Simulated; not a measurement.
## Sn2SbS2I3 (Cmcm): converging the G0W0 gap

Aim: see how the G0W0 gap of Sn2SbS2I3 (Cmcm) on LDA moves with empty bands and screening cutoff, and what each rung costs.

Program: an electronic-structure code. Level of theory: G0W0 on LDA, plane waves, PAW. Results are calculated unless marked as measured.

## Step 1: The starting structure

Symmetry: Cmcm, No. 63, orthorhombic system. The conventional cell has a = 4.349 Å, b = 14.465 Å, c = 16.048 Å, α = 90.00°, β = 90.00°, γ = 90.00°. Nearest to Sn lie 3 S at 2.62 to 2.78 Å and 2 I at 3.42 Å. Sb has 2 S at 2.81 Å and 6 I at 3.03 to 3.49 Å nearest. Nearest to S lie 3 Sn at 2.62 to 2.78 Å and 1 Sb at 2.81 Å. Nearest to I lie 2 Sn at 3.42 Å and 2 Sb at 3.49 Å. Nearest to I lie 2 Sb at 3.03 Å. Farther neighbours and most contacts between anions are not listed.

The cell and positions are those that the Materials Project relaxed with its own functionals (PBE, PBE+U or r2SCAN), kept fixed. Spin-orbit coupling is left out unless a step names it.

## Step 2: 671 empty bands, screening to 70 eV

G0W0 replaces the xc potential by the self-energy, built once from these orbitals. Only a window of levels is corrected, while the sums run over the empty bands that the input names. This step takes hard PAW files.

Contents of input.yaml:

```yaml
crystal:
  lattice:
    - [2.174357, -7.232554, 0.0]
    - [2.174357, 7.232554, 0.0]
    - [0.0, 0.0, 16.047896]
  atoms:
    - { symbol: Sn, position: [0.866762, 0.133238, 0.479299] }
    - { symbol: Sn, position: [0.133238, 0.866762, 0.979299] }
    - { symbol: Sn, position: [0.133238, 0.866762, 0.520701] }
    - { symbol: Sn, position: [0.866762, 0.133238, 0.020701] }
    - { symbol: Sb, position: [0.795872, 0.204128, 0.75] }
    - { symbol: Sb, position: [0.204128, 0.795872, 0.25] }
    - { symbol: S, position: [0.271246, 0.728754, 0.085388] }
    - { symbol: S, position: [0.271246, 0.728754, 0.414612] }
    - { symbol: S, position: [0.728754, 0.271246, 0.585388] }
    - { symbol: S, position: [0.728754, 0.271246, 0.914612] }
    - { symbol: I, position: [0.567315, 0.432685, 0.132419] }
    - { symbol: I, position: [0.432685, 0.567315, 0.632419] }
    - { symbol: I, position: [0.850178, 0.149822, 0.25] }
    - { symbol: I, position: [0.432685, 0.567315, 0.867581] }
    - { symbol: I, position: [0.567315, 0.432685, 0.367581] }
    - { symbol: I, position: [0.149822, 0.850178, 0.75] }
kpoints:
  mp_grid: { grid: [4, 4, 2] }
hamiltonian:
  xc: lda
  pseudopotentials: { kind: paw, source: dft }
scf:
  occupations: { method: fixed }
gw:
  n_empty_bands: 671
  ecut_chi: 70.0
  qp_bands: [v4, c4]
  qp_kpoints: band_edges
  screening: { model: contour_deformation }
```

Launch:

```sh
$ dft run input.yaml --threads 16 --pin off --max-ram 82944MiB --backend cuda --events-out ev --progress --plain --runs-dir out --devices 1 --max-vram 78GiB
```

Numbers of over 12 decimals in the logs are rounded to 6 here.

The log of the run:

```text
GPUs: using 1 of 1 available (devices: 1).
Engine: dft, aarch64-unknown-linux-gnu
Pseudopotentials: kind: paw
Pseudopotential: Sn, paw, valence charge 22, recommended cutoff 640 eV (normal), Sn.paw
Pseudopotential: Sb, paw, valence charge 21, recommended cutoff 460 eV (normal), Sb.paw
Pseudopotential: S, paw, valence charge 6, recommended cutoff 510 eV (normal), S.paw
Pseudopotential: I, paw, valence charge 17, recommended cutoff 520 eV (normal), I.paw
Functional definition: SPW92
  exchange = slater_x
  correlation = pw_c
[...]
Crystal: 16 atoms, lattice volume = 504.743 Å³
Basis set: ecut = 640 eV, 18479 PW (Γ)
Bands: 154, of which v1, the nominal top of the filled ones, is band 128 counted from 1 (127 counted from 0)
Symmetry: 8 space group operations
Space group: Cmcm (ITA 63), of the structure as read, at distance tolerance 8.0e-5 Å
k-points: 14 of 32
Non-local potential: Sn, projectors of the file, l = 0: 3, l = 1: 3, l = 2: 3, l = 3: 2
Non-local potential: Sb, projectors of the file, l = 0: 2, l = 1: 4, l = 2: 3, l = 3: 2
Non-local potential: S, projectors of the file, l = 0: 2, l = 1: 2, l = 2: 2
Non-local potential: I, projectors of the file, l = 0: 2, l = 1: 2, l = 2: 3, l = 3: 2
PAW form: soft (Blöchl's): semilocal exchange-correlation on the pseudo side does not see the compensation charge
PAW frozen core: Sn, regenerated for the run's functional, and the local potential with it (the file was generated under x = pbe(κ = 0.804, μ = 0.219515), c = pbe(β = 0.066725))
PAW frozen core: Sb, regenerated for the run's functional, and the local potential with it (the file was generated under x = pbe(κ = 0.804, μ = 0.219515), c = pbe(β = 0.066725))
PAW frozen core: S, regenerated for the run's functional, and the local potential with it (the file was generated under x = pbe(κ = 0.804, μ = 0.219515), c = pbe(β = 0.066725))
PAW frozen core: I, regenerated for the run's functional, and the local potential with it (the file was generated under x = pbe(κ = 0.804, μ = 0.219515), c = pbe(β = 0.066725))
PAW one-centre angular grid: Sn, 590 points (default); XC on 64 Gauss nodes
PAW one-centre angular grid: Sb, 590 points (default); XC on 64 Gauss nodes
PAW one-centre angular grid: S, 110 points (default); XC on 64 Gauss nodes
[...]
Initial density: superposition of atomic densities (chi_scale 0.1, normalization cell, long waves kept (reshape's long-wave potential 0.30 eV rms))
Initial wavefunctions: pseudopotential atomic-orbital guess
[...]
Functional: x = slater, c = lda
SCF iter   1: F=—  HF=-104185.418735 eV  |F-HF|=—  |Δ(HF+E_count)|=         —  Δρ=4.65e-2  dr2=4.72e1  ethr=3.10e-3  ⟨swp⟩=5.2  Hψ=6699  notcnv=0  defer=303
preconditioner: auto → Resta (q_TF=auto, 2.436 Å⁻¹)  ε∞=4.2  [insulator: Δε(μ)=0.292 eV  Ē_g=8.801 eV  n_scr=116 (ndim 8)  ℏωp=15.9 eV  f_vac=0.028  ε∞_Penn≈4.2]
SCF iter   2: F=—  HF=-104175.633349 eV  |F-HF|=—  |Δ(HF+E_count)|=    9.79e0  Δρ=1.46e-2  dr2=2.18e0  ethr=3.10e-3  ⟨swp⟩=3.7  Hψ=4973  notcnv=0  defer=306
SCF iter   3: F=—  HF=-104174.938872 eV  |F-HF|=—  |Δ(HF+E_count)|=   6.94e-1  Δρ=7.17e-3  dr2=3.53e-1  ethr=8.51e-4  ⟨swp⟩=2.1  Hψ=2524  notcnv=0  defer=334
SCF iter   4: F=—  HF=-104174.809495 eV  |F-HF|=—  |Δ(HF+E_count)|=   1.29e-1  Δρ=1.75e-3  dr2=2.15e-2  ethr=1.38e-4  ⟨swp⟩=3.0  Hψ=2419  notcnv=0  defer=336
SCF iter   5: F=—  HF=-104174.806059 eV  |F-HF|=—  |Δ(HF+E_count)|=   3.44e-3  Δρ=6.17e-4  dr2=2.61e-3  ethr=8.39e-6  ⟨swp⟩=2.2  Hψ=3435  notcnv=0  defer=336
SCF iter   6: F=—  HF=-104174.805775 eV  |F-HF|=—  |Δ(HF+E_count)|=   2.84e-4  Δρ=1.95e-4  dr2=2.42e-4  ethr=1.02e-6  ⟨swp⟩=2.0  Hψ=2784  notcnv=0  defer=336
[...]
SCF iter   8: F=—  HF=-104174.805786 eV  |F-HF|=—  |Δ(HF+E_count)|=   2.11e-7  Δρ=1.83e-5  dr2=2.96e-6  ethr=8.51e-9  ⟨swp⟩=2.0  Hψ=3598  notcnv=0  defer=294
SCF iter   9: F=—  HF=-104174.805786 eV  |F-HF|=—  |Δ(HF+E_count)|=   2.59e-7  Δρ=4.54e-6  dr2=1.35e-7  ethr=1.16e-9  ⟨swp⟩=2.0  Hψ=3598  notcnv=0  defer=294
[...]
SCF 1 converged in 10 iterations: F = -104174.805786 eV  dr2 = 1.09e-8
[...]
SCF converged after 10 iterations
[...]
4   132      9.0085    -9.9641    -3.4628   -13.9604  0.7354     9.5531     9.5419  root
     5   125      6.5124   -16.2454     1.7091   -14.4784  0.7267     6.4545     6.4546  root
     5   126      6.5124   -16.2454     1.7091   -14.4784  0.7267     6.4545     6.4546  root
     5   127      6.7995   -16.8131     1.7756   -15.0084  0.7297     6.7704     6.7704  root
     5   128      6.7995   -16.8131     1.7756   -15.0084  0.7297     6.7704     6.7704  root
     5   129      8.7524    -9.5162    -3.4194   -13.4666  0.7445     9.2927     9.2834  root
     5   130      8.7524    -9.5162    -3.4194   -13.4666  0.7445     9.2927     9.2834  root
     5   131      8.8790    -9.9809    -3.3411   -13.8459  0.7406     9.4124     9.4028  root
     5   132      8.8790    -9.9809    -3.3411   -13.8459  0.7406     9.4124     9.4028  root
     8   125      6.4198   -16.7758     1.8744   -14.8795  0.7219     6.3979     6.3979  root
     8   126      6.6682   -16.2974     1.4937   -14.8249  0.7279     6.6894     6.6894  root
     8   127      6.7164   -16.9099     1.8926   -14.9652  0.7261     6.6642     6.6643  root
     8   128      6.8857   -16.4325     1.5755   -14.8222  0.7329     6.8508     6.8509  root
     8   129      8.5782    -9.9885    -3.2760   -13.7929  0.7445     9.1154     9.1067  root
     8   130      8.8283   -10.2641    -3.3713   -14.1677  0.7349     9.3709     9.3606  root
     8   131      8.8979   -10.2096    -3.4689   -14.2347  0.7360     9.4669     9.4541  root
     8   132      9.0304   -10.4233    -3.4906   -14.4686  0.7292     9.5984     9.5851  root
     9   125      6.4921   -16.5832     1.9130   -14.6106  0.7210     6.4323     6.4325  root
     9   126      6.4921   -16.5832     1.9130   -14.6106  0.7210     6.4323     6.4325  root
     9   127      6.8605   -16.4777     1.5756   -14.8783  0.7324     6.8366     6.8366  root
     9   128      6.8605   -16.4777     1.5756   -14.8783  0.7324     6.8366     6.8366  root
     9   129      8.7015   -10.1890    -3.2991   -14.0133  0.7396     9.2359     9.2268  root
     9   130      8.7015   -10.1890    -3.2991   -14.0133  0.7396     9.2359     9.2268  root
     9   131      8.9476   -10.2126    -3.4727   -14.2429  0.7354     9.5182     9.5051  root
[...]
13   125      6.7581   -16.7952     1.5867   -15.2034  0.7315     6.7529     6.7529  root
    13   126      6.7581   -16.7952     1.5867   -15.2034  0.7315     6.7529     6.7529  root
    13   127      7.1224   -16.4850     1.4965   -14.9827  0.7334     7.1166     7.1166  root
    13   128      7.1224   -16.4850     1.4965   -14.9827  0.7334     7.1166     7.1166  root
    13   129      7.9689    -9.4366    -3.1336   -13.0880  0.7589     8.4927     8.4867  root
    13   130      7.9689    -9.4366    -3.1336   -13.0880  0.7589     8.4927     8.4867  root
    13   131      8.3921    -9.9871    -3.3097   -13.8237  0.7412     8.9277     8.9190  root
    13   132      8.3921    -9.9871    -3.3097   -13.8237  0.7412     8.9277     8.9190  root
```

The job ended after 2.6 min (1 × NVIDIA GB200 (shared by 2 runs) with 16 threads of Arm Neoverse V2, shared host; peak memory 8 GiB; 5.8 min of CPU time).

Numbers from this step:

- bands summed: 799
- RPA ε∞ on this mesh (eigenvalues): 9.393, 13.11, 13.15
- plane waves in the screening matrix: 647
- q-points in the mesh: 32
- G0W0 gap on the mesh: 1.046 eV
- k of the valence top: -0.5, -0.5, 0
- k of the conduction bottom: -0.5, -0.5, 0
- starting gap on the mesh: 0.5611 eV
- Z at the valence top: 0.7353
- Z at the conduction bottom: 0.7605
- least direct G0W0 gap on the computed points: 1.046 eV

The gap on the mesh goes from 0.56 eV to 1.05 eV, a correction of +0.49 eV. Between the two edge states, bare exchange in place of the xc potential would open the gap by 4.88 eV, and correlation takes back 4.40 eV.

## Step 3: 1506 empty bands, screening to 120 eV

Bands and screening cutoff are moved together, since each hides the error of the other.

Changes to input.yaml since step 2:

```diff
@@ -30,4 +30,4 @@
 gw:
-  n_empty_bands: 671
-  ecut_chi: 70.0
+  n_empty_bands: 1506
+  ecut_chi: 120.0
   qp_bands: [v4, c4]
```

The log of the run:

```text
GPUs: using 1 of 1 available (devices: 1).
[...]
Crystal: 16 atoms, lattice volume = 504.743 Å³
Basis set: ecut = 640 eV, 18479 PW (Γ)
Bands: 154, of which v1, the nominal top of the filled ones, is band 128 counted from 1 (127 counted from 0)
Symmetry: 8 space group operations
[...]
k-points: 14 of 32
[...]
SCF iter   1: F=—  HF=-104185.418735 eV  |F-HF|=—  |Δ(HF+E_count)|=         —  Δρ=4.65e-2  dr2=4.72e1  ethr=3.10e-3  ⟨swp⟩=5.2  Hψ=6699  notcnv=0  defer=303
[...]
SCF iter   6: F=—  HF=-104174.805775 eV  |F-HF|=—  |Δ(HF+E_count)|=   2.84e-4  Δρ=1.95e-4  dr2=2.42e-4  ethr=1.02e-6  ⟨swp⟩=2.0  Hψ=2784  notcnv=0  defer=336
[...]
SCF iter   8: F=—  HF=-104174.805786 eV  |F-HF|=—  |Δ(HF+E_count)|=   2.11e-7  Δρ=1.83e-5  dr2=2.96e-6  ethr=8.51e-9  ⟨swp⟩=2.0  Hψ=3598  notcnv=0  defer=294
SCF iter   9: F=—  HF=-104174.805786 eV  |F-HF|=—  |Δ(HF+E_count)|=   2.59e-7  Δρ=4.54e-6  dr2=1.35e-7  ethr=1.16e-9  ⟨swp⟩=2.0  Hψ=3598  notcnv=0  defer=294
[...]
SCF 1 converged in 10 iterations: F = -104174.805786 eV  dr2 = 1.09e-8
[...]
SCF converged after 10 iterations
[...]
4   132      9.0085    -9.9641    -3.7062   -13.9604  0.7334     9.3015     9.2985  root
     5   125      6.5124   -16.2454     1.4599   -14.4784  0.7241     6.2021     6.2054  root *
     5   126      6.5124   -16.2454     1.4599   -14.4784  0.7241     6.2021     6.2054  root *
     5   127      6.7995   -16.8131     1.5089   -15.0084  0.7266     6.5012     6.5037  root *
     5   128      6.7995   -16.8131     1.5089   -15.0084  0.7266     6.5012     6.5037  root *
     5   129      8.7524    -9.5162    -3.6464   -13.4666  0.7427     9.0591     9.0564  root *
     5   130      8.7524    -9.5162    -3.6464   -13.4666  0.7427     9.0591     9.0564  root *
     5   131      8.8790    -9.9809    -3.5831   -13.8459  0.7387     9.1632     9.1608  root *
     5   132      8.8790    -9.9809    -3.5831   -13.8459  0.7387     9.1632     9.1608  root *
     8   125      6.4198   -16.7758     1.6210   -14.8795  0.7187     6.1425     6.1445  root
     8   126      6.6682   -16.2974     1.2400   -14.8249  0.7246     6.4337     6.4357  root
     8   127      6.7164   -16.9099     1.6293   -14.9652  0.7231     6.3975     6.4010  root
     8   128      6.8857   -16.4325     1.3102   -14.8222  0.7303     6.5829     6.5856  root
     8   129      8.5782    -9.9885    -3.5149   -13.7929  0.7426     8.8701     8.8677  root
     8   130      8.8283   -10.2641    -3.6173   -14.1677  0.7329     9.1172     9.1146  root
     8   131      8.8979   -10.2096    -3.7158   -14.2347  0.7340     9.2104     9.2072  root
[...]
13   129      7.9689    -9.4366    -3.3520   -13.0880  0.7572     8.2700     8.2683  root
    13   130      7.9689    -9.4366    -3.3520   -13.0880  0.7572     8.2700     8.2683  root
    13   131      8.3921    -9.9871    -3.5458   -13.8237  0.7394     8.6851     8.6829  root
    13   132      8.3921    -9.9871    -3.5458   -13.8237  0.7394     8.6851     8.6829  root
```

Wall time 5.1 min (1 × NVIDIA GB200 (shared by 2 runs) with 16 threads); peak memory 15 GiB; 11 min of CPU time.

Numbers from this step:

* bands summed: 1634
* RPA ε∞ on this mesh (eigenvalues): 9.374, 13.08, 13.11
* plane waves in the screening matrix: 1511
* q-points in the mesh: 32
* G0W0 gap on the mesh: 1.106 eV
* k of the valence top: -0.5, -0.5, 0
* k of the conduction bottom: -0.5, -0.5, 0
* starting gap on the mesh: 0.5611 eV
* Z at the valence top: 0.7323
* Z at the conduction bottom: 0.7586
* least direct G0W0 gap on the computed points: 1.106 eV

Against the run with 4×4×2 mesh, 671 empty bands, screening to 70 eV, hard PAW files, the gap moves by +0.06 eV.

## Step 4: Changing the k mesh: 6×6×2 mesh, 671 empty bands, screening to 70 eV, hard PAW files

A second mesh at equal bands and cutoff isolates the sampling error. Bands and cutoff differ from the step before, so it is read against an earlier run that matches them.

Changes to input.yaml since step 3:

```diff
@@ -23,3 +23,3 @@
 kpoints:
-  mp_grid: { grid: [4, 4, 2] }
+  mp_grid: { grid: [6, 6, 2] }
 hamiltonian:
@@ -30,4 +30,4 @@
 gw:
-  n_empty_bands: 1506
-  ecut_chi: 120.0
+  n_empty_bands: 671
+  ecut_chi: 70.0
   qp_bands: [v4, c4]
```

The log of the run:

```text
GPUs: using 1 of 1 available (devices: 1).
[...]
concurrent solve slots: 13 of 16 are kept, ahead of what memory takes: no pass of the eigensolver takes more rounds on 13
[...]
Crystal: 16 atoms, lattice volume = 504.743 Å³
Basis set: ecut = 640 eV, 18479 PW (Γ)
Bands: 154, of which v1, the nominal top of the filled ones, is band 128 counted from 1 (127 counted from 0)
Symmetry: 8 space group operations
[...]
k-points: 26 of 72
[...]
17   130      8.3584   -10.4708    -3.0721   -14.0664  0.7493     8.8893     8.8820  root
    17   131      8.5883   -10.3871    -3.3041   -14.2256  0.7362     9.1327     9.1227  root
[...]
25   129      7.9692    -9.4715    -3.0949   -13.0873  0.7612     8.4956     8.4901  root
    25   130      7.9692    -9.4715    -3.0949   -13.0873  0.7612     8.4956     8.4901  root
    25   131      8.3929   -10.0465    -3.2520   -13.8230  0.7421     8.9256     8.9175  root
    25   132      8.3929   -10.0465    -3.2520   -13.8230  0.7421     8.9256     8.9175  root
[key lines of the parts left out:]
SCF converged after 10 iterations
```

Elapsed: 8.3 min, on 1 × NVIDIA GB200 (shared by 2 runs) with 16 threads; peak memory 11 GiB; 18 min of CPU time.

This step gave:

| Quantity | Value |
| --- | --- |
| bands summed | 799 |
| RPA ε∞ on this mesh (eigenvalues) | 9.012, 13.04, 13.07 |
| plane waves in the screening matrix | 647 |
| G0W0 gap on the mesh | 1.051 eV |
| k of the valence top | -0.5, -0.5, 0 |
| k of the conduction bottom | -0.5, -0.5, 0 |
| starting gap on the mesh | 0.5612 eV |
| least direct G0W0 gap on the computed points | 1.051 eV |

Against the run with 4×4×2 mesh, 671 empty bands, screening to 70 eV, hard PAW files, the gap moves by +0.005 eV.

## Step 5: The runs together

Times are wall times on 1 × NVIDIA GB200 (shared by 2 runs) with 16 threads of Arm Neoverse V2, shared host, good to a factor of about two.

| mesh | files | frequency | bands summed | cutoff (eV) | start (eV) | G0W0 (eV) | time | host memory (GiB) |
| --- | --- | --- | --- | --- | --- | --- | --- | --- |
| 4×4×2 | hard PAW | contour deformation | 799 | 70 | 0.561 | 1.046 | 2.6 min | 8.0 |
| 4×4×2 | hard PAW | contour deformation | 1634 | 120 | 0.561 | 1.106 | 5.1 min | 15 |
| 6×6×2 | hard PAW | contour deformation | 799 | 70 | 0.561 | 1.051 | 8.3 min | 11 |

The parts of the quasiparticle energy at the two band edges (eV; QP = start + Σx + Σc − Vxc):

| run | edge | start | Σx | Σc | Vxc | Z | QP |
| --- | --- | --- | --- | --- | --- | --- | --- |
| 799 bands | valence top | 7.26 | -16.53 | 1.42 | -15.12 | 0.74 | 7.27 |
| 799 bands | conduction bottom | 7.82 | -9.45 | -2.98 | -12.92 | 0.76 | 8.32 |
| 1634 bands | valence top | 7.26 | -16.53 | 1.15 | -15.12 | 0.73 | 7.00 |
| 1634 bands | conduction bottom | 7.82 | -9.45 | -3.19 | -12.92 | 0.76 | 8.10 |

## Step 6: Summary of results

```yaml
799_bands_70_ev: 1.046 eV
1634_bands_120_ev: 1.106 eV
estimated_limit_in_bands_and_cutoff: 1.16 eV
mesh_and_start: 4×4×2, LDA
```

A line in one over the bands through the two rungs gives 1.16 eV, +0.06 eV from the top rung; with two points alone it is an unchecked estimate. The rungs stand 0.12 eV (799 bands) and 0.06 eV (1634 bands) from it. From 799 to 1634 bands the gap moves by +0.06 eV. Σc changes by −0.27 eV at the valence top and −0.21 eV at the conduction bottom, so the levels themselves move more than the gap between them. On the 6×6×2 mesh in place of 4×4×2 the gap differs by +0.005 eV, of which +0.0001 eV is already in the start. Gaps are over the mesh's points; an edge off the mesh would be missed. The many-body steps are scalar-relativistic: spin-orbit coupling is not in them.

[Paths, hosts, dates, memory and timing lines, banners, echoed tables and standing remarks are left out of the program output.]

[Logs are printed without paths, hosts, clocks, repeated set-up lines and the standing remarks that a program may print on its own settings, such as how far it seeks lower states.]

[Runs of the session that timed out or met a known fault of the program may be left out.]

[Cells called generated may have been cut or substituted from an entry of the Crystallography Open Database or the Materials Project.]

[Hosts, paths, dates, database ids (printed as entryN), source tags and the programs' standing remarks are cut or masked in the printed files.]
